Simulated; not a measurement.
**Fe_Al (+1) in a 54-atom cell of AlN (F-43m)**

How does the lattice of AlN (F-43m) respond to Fe_Al at charge +1, and which states lie at the filling edge? The model is a cell of 54 host atoms with 1 Al taken out and 1 Fe put in.

Main program and level: unnamed code; plane-wave PAW DFT, r2SCAN; relaxation and single points of a defect supercell at fixed charge in a uniform background.

### 1. Starting point

The cell holds 54 atoms: 26 Al, 27 N and 1 Fe. Cell: a = 9.269 Å, b = 9.269 Å, c = 9.269 Å, α = 60.0°, β = 60.0°, γ = 60.0°. It derives from AlN (space group F-43m). Nearest the centre at fractional (0.333, 0.667, 0.667): Fe35 at 0.00 Å, N34 at 1.89 Å, N30 at 1.89 Å, N18 at 1.89 Å, N36 at 1.89 Å, Al23 at 3.09 Å, Al31 at 3.09 Å, Al5 at 3.09 Å. The cell carries charge +1.

Structure file:

```xyz
54
Lattice="0.0000 6.5542 6.5542 6.5542 0.0000 6.5542 6.5542 6.5542 0.0000" Properties=species:S:1:pos:R:3 pbc="T T T"
Al    0.0000    0.0000    0.0000
N     1.0924    1.0924    1.0924
Al    2.1847    2.1847    0.0000
N     3.2771    3.2771    1.0924
Al    4.3695    4.3695    0.0000
N     5.4618    5.4618    1.0924
Al    2.1847    0.0000    2.1847
N     3.2771    1.0924    3.2771
Al    4.3695    2.1847    2.1847
N     5.4618    3.2771    3.2771
Al    6.5542    4.3695    2.1847
N     7.6466    5.4618    3.2771
Al    4.3695    0.0000    4.3695
N     5.4618    1.0924    5.4618
Al    6.5542    2.1847    4.3695
N     7.6466    3.2771    5.4618
Al    8.7389    4.3695    4.3695
N     9.8313    5.4618    5.4618
Al    0.0000    2.1847    2.1847
N     1.0924    3.2771    3.2771
Al    2.1847    4.3695    2.1847
N     3.2771    5.4618    3.2771
Al    4.3695    6.5542    2.1847
N     5.4618    7.6466    3.2771
Al    2.1847    2.1847    4.3695
N     3.2771    3.2771    5.4618
Al    4.3695    4.3695    4.3695
N     5.4618    5.4618    5.4618
Al    6.5542    6.5542    4.3695
N     7.6466    7.6466    5.4618
Al    4.3695    2.1847    6.5542
N     5.4618    3.2771    7.6466
Al    6.5542    4.3695    6.5542
N     7.6466    5.4618    7.6466
Fe    8.7389    6.5542    6.5542
N     9.8313    7.6466    7.6466
Al    0.0000    4.3695    4.3695
N     1.0924    5.4618    5.4618
Al    2.1847    6.5542    4.3695
N     3.2771    7.6466    5.4618
Al    4.3695    8.7389    4.3695
N     5.4618    9.8313    5.4618
Al    2.1847    4.3695    6.5542
N     3.2771    5.4618    7.6466
Al    4.3695    6.5542    6.5542
N     5.4618    7.6466    7.6466
Al    6.5542    8.7389    6.5542
N     7.6466    9.8313    7.6466
Al    4.3695    4.3695    8.7389
N     5.4618    5.4618    9.8313
Al    6.5542    6.5542    8.7389
N     7.6466    7.6466    9.8313
Al    8.7389    8.7389    8.7389
N     9.8313    9.8313    9.8313
```

Known beforehand: the electronic dielectric constant, 4.64, and the static one, 8.51, computed on the host (DFPT, PBEsol, on the r2SCAN cell), and a cell off the functional's own equilibrium shifts the ionic part.

The cell's shortest repeat is 9.3 Å.

The run is spin-polarised, with the moment locked to 4 μB.

### 2. Geometry, r2SCAN

Each atom starts 0.05 Å or so off its site in a random direction: a symmetric start keeps its symmetry, and would miss off-centre moves and Jahn–Teller distortions. Forces are taken at one point at (¼, ¼, ¼). The cell holds 1 electron fewer than the neutral one, with a uniform background that keeps it neutral on the whole. The moment is locked at 4 μB to get this spin state; other moments, where tried, are runs of their own.

qp1_M4.relax/input.yaml reads:

```yaml
crystal:
  lattice:
    - [0.0, 6.55418986, 6.55418986]
    - [6.55418986, 0.0, 6.55418986]
    - [6.55418986, 6.55418986, 0.0]
  atoms:
    - { symbol: Al, position: [0.0, 0.0, 0.0] }
    - { symbol: "N", position: [0.08333333, 0.08333333, 0.08333333] }
    - { symbol: Al, position: [0.0, 0.0, 0.33333333] }
    - { symbol: "N", position: [0.08333333, 0.08333333, 0.41666667] }
    - { symbol: Al, position: [0.0, 0.0, 0.66666667] }
    - { symbol: "N", position: [0.08333333, 0.08333333, 0.75] }
    - { symbol: Al, position: [0.0, 0.33333333, 0.0] }
    - { symbol: "N", position: [0.08333333, 0.41666667, 0.08333333] }
    - { symbol: Al, position: [0.0, 0.33333333, 0.33333333] }
    - { symbol: "N", position: [0.08333333, 0.41666667, 0.41666667] }
    - { symbol: Al, position: [0.0, 0.33333333, 0.66666667] }
    - { symbol: "N", position: [0.08333333, 0.41666667, 0.75] }
    - { symbol: Al, position: [0.0, 0.66666667, 0.0] }
    - { symbol: "N", position: [0.08333333, 0.75, 0.08333333] }
    - { symbol: Al, position: [0.0, 0.66666667, 0.33333333] }
    - { symbol: "N", position: [0.08333333, 0.75, 0.41666667] }
    - { symbol: Al, position: [0.0, 0.66666667, 0.66666667] }
    - { symbol: "N", position: [0.08333333, 0.75, 0.75] }
    - { symbol: Al, position: [0.33333333, 0.0, 0.0] }
    - { symbol: "N", position: [0.41666667, 0.08333333, 0.08333333] }
    - { symbol: Al, position: [0.33333333, 0.0, 0.33333333] }
    - { symbol: "N", position: [0.41666667, 0.08333333, 0.41666667] }
    - { symbol: Al, position: [0.33333333, 0.0, 0.66666667] }
    - { symbol: "N", position: [0.41666667, 0.08333333, 0.75] }
    - { symbol: Al, position: [0.33333333, 0.33333333, 0.0] }
    - { symbol: "N", position: [0.41666667, 0.41666667, 0.08333333] }
    - { symbol: Al, position: [0.33333333, 0.33333333, 0.33333333] }
    - { symbol: "N", position: [0.41666667, 0.41666667, 0.41666667] }
    - { symbol: Al, position: [0.33333333, 0.33333333, 0.66666667] }
    - { symbol: "N", position: [0.41666667, 0.41666667, 0.75] }
    - { symbol: Al, position: [0.33333333, 0.66666667, 0.0] }
    - { symbol: "N", position: [0.41666667, 0.75, 0.08333333] }
    - { symbol: Al, position: [0.33333333, 0.66666667, 0.33333333] }
    - { symbol: "N", position: [0.41666667, 0.75, 0.41666667] }
    - { symbol: Fe, position: [0.33333333, 0.66666667, 0.66666667], spin: 4.0 }
    - { symbol: "N", position: [0.41666667, 0.75, 0.75] }
    - { symbol: Al, position: [0.66666667, 0.0, 0.0] }
    - { symbol: "N", position: [0.75, 0.08333333, 0.08333333] }
    - { symbol: Al, position: [0.66666667, 0.0, 0.33333333] }
    - { symbol: "N", position: [0.75, 0.08333333, 0.41666667] }
    - { symbol: Al, position: [0.66666667, 0.0, 0.66666667] }
    - { symbol: "N", position: [0.75, 0.08333333, 0.75] }
    - { symbol: Al, position: [0.66666667, 0.33333333, 0.0] }
    - { symbol: "N", position: [0.75, 0.41666667, 0.08333333] }
    - { symbol: Al, position: [0.66666667, 0.33333333, 0.33333333] }
    - { symbol: "N", position: [0.75, 0.41666667, 0.41666667] }
    - { symbol: Al, position: [0.66666667, 0.33333333, 0.66666667] }
    - { symbol: "N", position: [0.75, 0.41666667, 0.75] }
    - { symbol: Al, position: [0.66666667, 0.66666667, 0.0] }
    - { symbol: "N", position: [0.75, 0.75, 0.08333333] }
    - { symbol: Al, position: [0.66666667, 0.66666667, 0.33333333] }
    - { symbol: "N", position: [0.75, 0.75, 0.41666667] }
    - { symbol: Al, position: [0.66666667, 0.66666667, 0.66666667] }
    - { symbol: "N", position: [0.75, 0.75, 0.75] }
  host:
    repeats: [3, 3, 3]
    atoms:
      - { symbol: Al, position: [0.0, 0.0, 0.0] }
      - { symbol: "N", position: [0.25, 0.25, 0.25] }
total_charge: 1
basis:
  ecutwfc: 500
  xc_grid: 2
hamiltonian:
  xc: r2scan
  pseudopotentials: { kind: paw, paw: { folder: soft_1 } }
kpoints:
  mp_grid: { grid: [1, 1, 1], shift: [0.25, 0.25, 0.25] }
magnetization:
  spin_polarized: true
  initial_magnetization: 4
  spin_locking: { lock_magnetization: hard }
scf:
  occupations: { method: fixed }
  max_iter: 100
output:
  forces: true
  charged_corrections:
    epsilon: 4.64
    static_epsilon: 8.51
    defect_position: [0.333333, 0.666667, 0.666667]
relax:
  f_tol: 0.02
  max_steps: 80
  random_displacement: { amplitude: 0.05, seed: 7962 }
checkpoint:
  write: "../qp1_M4.relax.run"
  compress: false
  write_wavefunctions: true
  write_every: 100000
```

Command:

```
$ dft run input.yaml --threads 4 --pin off --max-ram 7536MiB --backend cpu --events-out ev --progress --plain --runs-dir out
```

Numbers of over 12 decimals in the logs are rounded to 6 here.

What it wrote:

```text
[... repeated set-up lines and file paths are left out, and long positions are rounded to six places ...]
Warning: This run holds its total moment fixed (magnetization.spin_locking.lock_magnetization: hard) and mixes its density by anderson or broyden (scf.mixing.algorithm, typed or taken by auto). [...]
Engine: dft, aarch64-unknown-linux-gnu
Pseudopotentials: kind: paw
Pseudopotential: Al, paw, valence charge 3, recommended cutoff 500 eV (meta_gga), soft_1/Al.paw
Pseudopotential: N, paw, valence charge 5, recommended cutoff 500 eV (meta_gga), soft_1/N.paw
Pseudopotential: Fe, paw, valence charge 16, recommended cutoff 500 eV (meta_gga), soft_1/Fe.paw
Functional definition: r2SCAN
  parameter k0 = 0.174
  parameter k1 = 0.065
  parameter a1 = 4.9479
  exchange = r2scan_x(k0 = k0, k1 = k1, a1 = a1)
  correlation = r2scan_c
Crystal: 54 atoms, lattice volume = 563.102 Å³
Basis set: ecut = 500 eV, 14331 PW (Γ), exchange–correlation on 144×144×144 points (8 copies of the dense FFT grid, shifted against one another)
Bands: 170, of which v1, the nominal top of the filled ones, is band 114 counted from 1 (113 counted from 0)
Symmetry: 1 space group operations
k-points: 1
Non-local potential: Al, projectors of the file, l = 0: 2, l = 1: 2, l = 2: 1
Non-local potential: N, projectors of the file, l = 0: 2, l = 1: 2, l = 2: 1
Non-local potential: Fe, projectors of the file, l = 0: 3, l = 1: 2, l = 2: 3, l = 3: 1
PAW form: soft (Blöchl's): semilocal exchange-correlation on the pseudo side does not see the compensation charge
PAW frozen core: Al, regenerated for the run's functional (the file was generated under x = pbe(κ = 0.804, μ = 0.219515), c = pbe(β = 0.066725))
PAW frozen core: N, regenerated for the run's functional (the file was generated under x = pbe(κ = 0.804, μ = 0.219515), c = pbe(β = 0.066725))
PAW frozen core: Fe, regenerated for the run's functional (the file was generated under x = pbe(κ = 0.804, μ = 0.219515), c = pbe(β = 0.066725))
PAW one-centre angular grid: Al, 302 points (default); XC on 160 Gauss nodes
PAW one-centre angular grid: N, 302 points (default); XC on 160 Gauss nodes
PAW one-centre angular grid: Fe, 590 points (default); XC on 160 Gauss nodes
Initial density: superposition of atomic densities (chi_scale 0.1, normalization cell, long waves kept (reshape's long-wave potential 0.25 eV rms))
Starting moments: Σ|m| = 4 μB on 1 of 54 sites
Initial wavefunctions: pseudopotential atomic-orbital guess
Functional: x = r2scan, c = r2scan; τ floored in thin density (d = 2e-4 eV/Å³)
SCF iter   1: F=—  HF=-29045.077648 eV  |F-HF|=—  |Δ(HF+E_count)|=         —  Δρ=1.07e-1 (↑7.06e-2 ↓1.07e-1)  dr2=2.07e2  dr2_τ=3.55e0  dr2_m=6.35e0  M=4.000 μB ∫|m|=4.028 μB  β_m=1.20  ethr=3.10e-3  ⟨swp⟩=5.0  Hψ=1079  notcnv=0  defer=104
preconditioner: auto → Resta (q_TF=auto, 2.347 Å⁻¹)  ε∞=3.5  [insulator: Δε(μ)=0.037 eV  Ē_g=14.635 eV  n_scr=112 (ndim 8)  ℏωp=23.2 eV  f_vac=0.000  ε∞_Penn≈3.5]
spin=Collinear: Resta preconditioning applied to the charge; magnetization (m = ρ↑ − ρ↓) channel mixes plain (no charge-response kernel on spin).
SCF iter   2: F=—  HF=-29022.847631 eV  |F-HF|=—  |Δ(HF+E_count)|=    2.22e1  Δρ=8.24e-2 (↑4.30e-2 ↓8.24e-2)  dr2=8.85e1  dr2_τ=5.36e-1  dr2_m=4.69e0  M=4.000 μB ∫|m|=4.217 μB  β_m=1.20  ethr=3.10e-3  ⟨swp⟩=4.5  Hψ=625  notcnv=0  defer=101  κ⁻¹=1.0e0(r=1)
SCF iter   3: F=—  HF=-29014.253667 eV  |F-HF|=—  |Δ(HF+E_count)|=    8.59e0  Δρ=3.23e-2 (↑2.82e-2 ↓3.23e-2)  dr2=2.13e1  dr2_τ=1.75e-1  dr2_m=6.68e-1  M=4.000 μB ∫|m|=4.329 μB  β_m=1.20  ethr=3.10e-3  ⟨swp⟩=3.5  Hψ=643  notcnv=0  defer=105  κ⁻¹=4.6e-2(r=2)
SCF iter   4: F=—  HF=-29012.133576 eV  |F-HF|=—  |Δ(HF+E_count)|=    2.12e0  Δρ=3.16e-2 (↑1.58e-2 ↓3.16e-2)  dr2=7.33e0  dr2_τ=9.36e-2  dr2_m=1.21e0  M=4.000 μB ∫|m|=4.492 μB  β_m=1.20  ethr=3.10e-3  ⟨swp⟩=2.0  Hψ=533  notcnv=0  defer=105  κ⁻¹=9.2e-3(r=3)
SCF iter   5: F=—  HF=-29013.353181 eV  |F-HF|=—  |Δ(HF+E_count)|=    1.22e0  Δρ=1.38e-2 (↑1.14e-2 ↓1.38e-2)  dr2=1.83e0  dr2_τ=2.57e-2  dr2_m=1.15e-1  M=4.000 μB ∫|m|=4.430 μB  β_m=1.20  ethr=3.10e-3  ⟨swp⟩=2.0  Hψ=592  notcnv=0  defer=103  κ⁻¹=3.4e-3(r=4)
SCF iter   6: F=—  HF=-29013.481580 eV  |F-HF|=—  |Δ(HF+E_count)|=   1.28e-1  Δρ=6.70e-3 (↑6.45e-3 ↓6.70e-3)  dr2=5.32e-1  dr2_τ=8.15e-3  dr2_m=3.39e-3  M=4.000 μB ∫|m|=4.409 μB  β_m=1.20  ethr=8.01e-4  ⟨swp⟩=2.0  Hψ=246  notcnv=0  defer=104  κ⁻¹=7.7e-4(r=5)
SCF iter   7: F=—  HF=-29013.562863 eV  |F-HF|=—  |Δ(HF+E_count)|=   8.13e-2  Δρ=1.43e-3 (↑1.11e-3 ↓1.43e-3)  dr2=1.90e-2  dr2_τ=5.69e-4  dr2_m=1.30e-3  M=4.000 μB ∫|m|=4.433 μB  β_m=1.20  ethr=2.33e-4  ⟨swp⟩=2.5  Hψ=331  notcnv=0  defer=105  κ⁻¹=7.2e-5(r=6)
SCF iter   8: F=—  HF=-29013.568383 eV  |F-HF|=—  |Δ(HF+E_count)|=   5.52e-3  Δρ=9.20e-4 (↑7.35e-4 ↓9.20e-4)  dr2=9.39e-3  dr2_τ=1.19e-4  dr2_m=2.56e-4  M=4.000 μB ∫|m|=4.436 μB  β_m=1.20  ethr=8.35e-6  ⟨swp⟩=2.5  Hψ=529  notcnv=0  defer=108  κ⁻¹=4.7e-6(r=7)
SCF iter   9: F=—  HF=-29013.570022 eV  |F-HF|=—  |Δ(HF+E_count)|=   1.64e-3  Δρ=5.03e-4 (↑3.97e-4 ↓5.03e-4)  dr2=3.15e-3  dr2_τ=2.91e-5  dr2_m=1.77e-4  M=4.000 μB ∫|m|=4.449 μB  β_m=1.20  ethr=4.12e-6  ⟨swp⟩=2.5  Hψ=457  notcnv=0  defer=108  κ⁻¹=2.1e-6(r=8)
[...]
relax step   7: F+E_penalty+E_count = -29015.29423532 eV  Δ(F+E_penalty+E_count) = -1.860e-4 eV  max|allowed force component| = 1.377e-2 eV/Å  Δτ_max = 0.0039 Å  (9 SCF iters, accepted)
[...]
relax step   8: F+E_penalty+E_count = -29015.29433468 eV  Δ(F+E_penalty+E_count) = -9.936e-5 eV  max|allowed force component| = 1.453e-2 eV/Å  Δτ_max = 0.0028 Å  (9 SCF iters, accepted)
NSCF: frozen V_eff on 1 k-points
the band table was solved once a step of the walk had ended and its energy, with any forces and stress, was formed, with the checks that follow a solve (1957 applications of the Hamiltonian). They found nothing against the state; [...]
iter 1 solved again at ethr=6.97e-12 eV; its pass at ethr=3.10e-3 eV (dr2=1.59e-8 eV) is discarded
SCF iter   1: F=—  HF=-29015.294335 eV  |F-HF|=—  |Δ(HF+E_count)|=         —  Δρ=1.02e-6 (↑1.02e-6 ↓9.87e-7)  dr2=1.58e-8  dr2_τ=1.85e-10  dr2_m=2.21e-10  M=4.000 μB ∫|m|=4.410 μB  β_m=1.20  ethr=6.97e-12  ⟨swp⟩=1.0  Hψ=948  notcnv=0
SCF iter   2: F=-29015.294335 eV  HF=-29015.294335 eV  |F-HF|=1.04e-9  |Δ(HF+E_count)|=   1.30e-9  Δρ=7.14e-7 (↑7.10e-7 ↓7.14e-7)  dr2=8.30e-9  dr2_τ=7.93e-11  dr2_m=1.78e-11  M=4.000 μB ∫|m|=4.410 μB  ethr=6.95e-12  ⟨swp⟩=2.0  Hψ=575  notcnv=0
SCF 9 converged in 2 iterations: F = -29015.294335 eV  dr2 = 8.30e-9
NSCF: frozen V_eff on 1 k-points
the band table was solved once a step of the walk had ended and its energy, with any forces and stress, was formed, with the checks that follow a solve (1326 applications of the Hamiltonian). They found nothing against the state; [...]
SCF converged after 2 iterations
Stability not checked: this state was not tested for a lower state beside it, because the mixer in use, unlike msr1, does not test its closes by its own steps (another_mixer; see scf.mixing.algorithm and scf.lower_state_search)
Magnetization: 4.0000 μB (116.0000 up, 112.0000 down)
Absolute magnetization: 4.4153 μB (∫|ρ↑−ρ↓|, with the PAW one-centre terms)
Spin contamination: 0.1676 ħ² per cell (⟨S²⟩ above its minimum at these occupations)
Per-site moments (μB) at R_I (Å): [(1.5331937962673334e-5, 0.778705), (-0.000329963, 0.777970), (5.152134205060802e-5, 0.778051), [... 51 left out ...]
Free energy (F): -29015.294335 eV
Harris-Foulkes:  -29015.294335 eV  (|F-HF|=1.04e-9)
Internal energy: -29015.294335 eV  (E = F + TS)
E sigma→0 (E₀):  -29015.294335 eV
Fermi energy:    7.579109 (↑ 7.579109, ↓ 6.846876) eV
--- Per-component energies (eV) ---
  E_band       = -95.322946
  E_kinetic    = 4543.812264
  E_local      = -9795.712930  (includes V_loc(G=0)·N_el)
  E_nonlocal   = 1454.758380
  E_hartree    = 3904.863052
  E_xc         = -2656.012185
  E_vxc        = -3287.018163  (∫ρ·V_xc dr)
  E_paw        = -17248.695036  (= ΣΔE_a)
  E_vpaw       = -999.235067  (= ΣTr[D̂ρ^β])
  E_aug_tail   = -0.001243  (compensation charges beyond the density's cutoff)
  E_vtau       = 178.347824  (kinetic-family band-sum trace: ∫τ·v_τ [+ j·A + Jᵃ·Aᵃ] dr)
  E_ewald      = -9215.656103
  E_core_change = -2.650534  (= ΣΔE_core)
  E_smearing   = -0.000000  (= −TS)
  E_closure    = 0.000000  (closes the sum)
  E_deformation_potential = 17.331051  (in the stress; not in F)
  Σ components = -29015.294335   (vs F -29015.294335, Δ=0.00e0)
--- Forces (eV/Å), atoms counted from 1 ---
  atom   1  Al    -0.00085161    -0.00079094    -0.00085289
  atom   2  N      0.00120466     0.00094376    -0.00005036
  [... 2 atoms left out ...]
  atom   5  Al     0.00376571    -0.00039702    -0.00271446
  [... 7 atoms left out ...]
  atom  13  Al     0.00236421     0.00505751    -0.00177098
  [... 4 atoms left out ...]
  atom  18  N     -0.00124529     0.00197494     0.01299902
  [... 4 atoms left out ...]
  atom  23  Al     0.00131508     0.00282256    -0.00422838
  [... 6 atoms left out ...]
  atom  30  N     -0.01418232     0.00301440    -0.00700806
  atom  31  Al     0.00002257     0.00343507    -0.00083418
  [... 2 atoms left out ...]
  atom  34  N      0.00596261     0.00207046    -0.00966486
  atom  35  Fe     0.00837560    -0.00574738     0.00513075
  atom  36  N      0.00585761    -0.00817760    -0.00324588
  [... 16 atoms left out ...]
  atom  53  Al    -0.00398235     0.00429829    -0.00022575
  [... 1 atom left out ...]
  max |Σ_I F_I| component: 1.83e-2 eV/Å
--- Charged-cell corrections in eV (Makov–Payne, q = +1.000 e, ε = 8.510) ---
  F (periodic)     = -29015.294335  (uncorrected; the corrections below are reported, never added to it)
  E_corr1          = +0.295917  (monopole, q²α_M/2εL)
  F Makov-Payne    = -29014.998418  (F + E_corr1; no measured alignment; for a localised charge, not one spread in a band: unchecked)
  no potential alignment in this run, which stands beside a crystal: run the host's input off dft write-host-input, and read the two finished runs by dft place-levels (neither reads a slab, a wire or a sheet, whose cell leaves a vacuum)
--- Band table (eV) ---
  k-point 0 ↑: bands = ["-86.3025", "-51.0055", "-50.9248", "-50.9072", [... 162 left out ...] "18.0918", "18.0928", "18.3094", "18.8942"]
  k-point 0 ↓: bands = ["-81.2511", "-46.2593", "-46.0168", "-45.5925", [... 162 left out ...] "18.1552", "18.1636", "18.4554", "18.9507"]
--- Relaxed structure (8 steps of the walk, 7 accepted, 0 SCFs on fresh bases) ---
  F+E_penalty+E_count = -29015.29433468 eV   max|allowed force component| = 1.453e-2 eV/Å
  atoms:
    - { symbol: Al, position: [0.001321, -0.000452, -0.001114] }
    - { symbol: N, position: [0.084910, 0.082869, 0.082115] }
    [... 2 atoms left out ...]
    - { symbol: Al, position: [0.001818, 0.004449, 0.661942] }
    [... 7 atoms left out ...]
    - { symbol: Al, position: [0.001510, 0.662684, 0.003965] }
    [... 4 atoms left out ...]
    - { symbol: N, position: [0.083939, 0.747321, 0.747624] }
    [... 4 atoms left out ...]
    - { symbol: Al, position: [0.334927, 0.001504, 0.663637] }
    [... 6 atoms left out ...]
    - { symbol: N, position: [0.414179, 0.414911, 0.754122] }
    - { symbol: Al, position: [0.334797, 0.664593, 0.000676] }
    [... 2 atoms left out ...]
    - { symbol: N, position: [0.415101, 0.754709, 0.413439] }
    - { symbol: Fe, position: [0.332698, 0.665915, 0.665403] }
    - { symbol: N, position: [0.420532, 0.749345, 0.748614] }
    [... 16 atoms left out ...]
    - { symbol: Al, position: [0.671028, 0.665347, 0.664307] }
    [... 1 atom left out ...]
```

It took 2.4 min on 4 threads of Arm Neoverse V2, shared host; peak memory 1.8 GiB; 9.5 min of CPU time.

The steps of the relaxation:

| step | energy less that of the first step (eV) | largest force component (eV/Å) |
| --- | --- | --- |
| 1 | 0.0000 | 2.1967 |
| 2 | -1.2544 | 1.2841 |
| 3 | -1.7121 | 0.2557 |
| 4 | -1.6648 | 0.6952 |
| 5 | -1.7229 | 0.0339 |
| 6 | -1.7231 | 0.0229 |
| 7 | -1.7233 | 0.0138 |
| 8 | -1.7234 | 0.0145 |

Relaxation step 4 was tried and not accepted.

The atoms that moved most (Å, from the sites as typed, ahead of the random displacement, the mean shift of all atoms taken out):

| atom | dx | dy | dz | length |
| --- | --- | --- | --- | --- |
| Al17 | -0.043 | -0.031 | -0.031 | 0.061 |
| Al25 | 0.029 | 0.026 | -0.024 | 0.045 |
| Al13 | 0.008 | 0.036 | -0.021 | 0.042 |
| N30 | 0.023 | 0.011 | -0.033 | 0.042 |
| Al21 | 0.025 | -0.021 | 0.026 | 0.042 |
| Al5 | 0.006 | -0.019 | 0.036 | 0.041 |
| N34 | 0.017 | -0.031 | 0.015 | 0.039 |
| N18 | -0.025 | -0.012 | -0.019 | 0.034 |

The largest force component ends at 0.0145 eV/Å, within the tolerance of 0.02 eV/Å. The energy fell by 1.72 eV, counted from the randomly displaced start.

Neighbours of Fe35 at the end:

| atom | distance (Å) |
| --- | --- |
| N18 | 1.883 |
| N30 | 1.900 |
| N34 | 1.907 |
| N36 | 1.926 |
| Al33 | 3.100 |
| Al29 | 3.101 |
| Al5 | 3.103 |
| Al47 | 3.103 |
| Al13 | 3.104 |
| Al51 | 3.105 |
| Al31 | 3.111 |
| Al23 | 3.113 |
| Al17 | 3.115 |
| Al25 | 3.124 |
| Al21 | 3.125 |
| Al53 | 3.128 |

(Part 1 of 2 ends here.)

[Logs are printed without paths, hosts, clocks, repeated set-up lines and the standing remarks that a program may print on its own settings, such as how far it seeks lower states.]

[Hosts, paths, dates, database ids (printed as entryN), source tags and the programs' standing remarks are cut or masked in the printed files.]

[A defect's name tells the site on which it was built; relaxed atoms can leave that site.]

[For some hosts the program warned that the k-mesh of the response run may be too coarse for force constants and the static dielectric constant; such warnings are not shown here.]
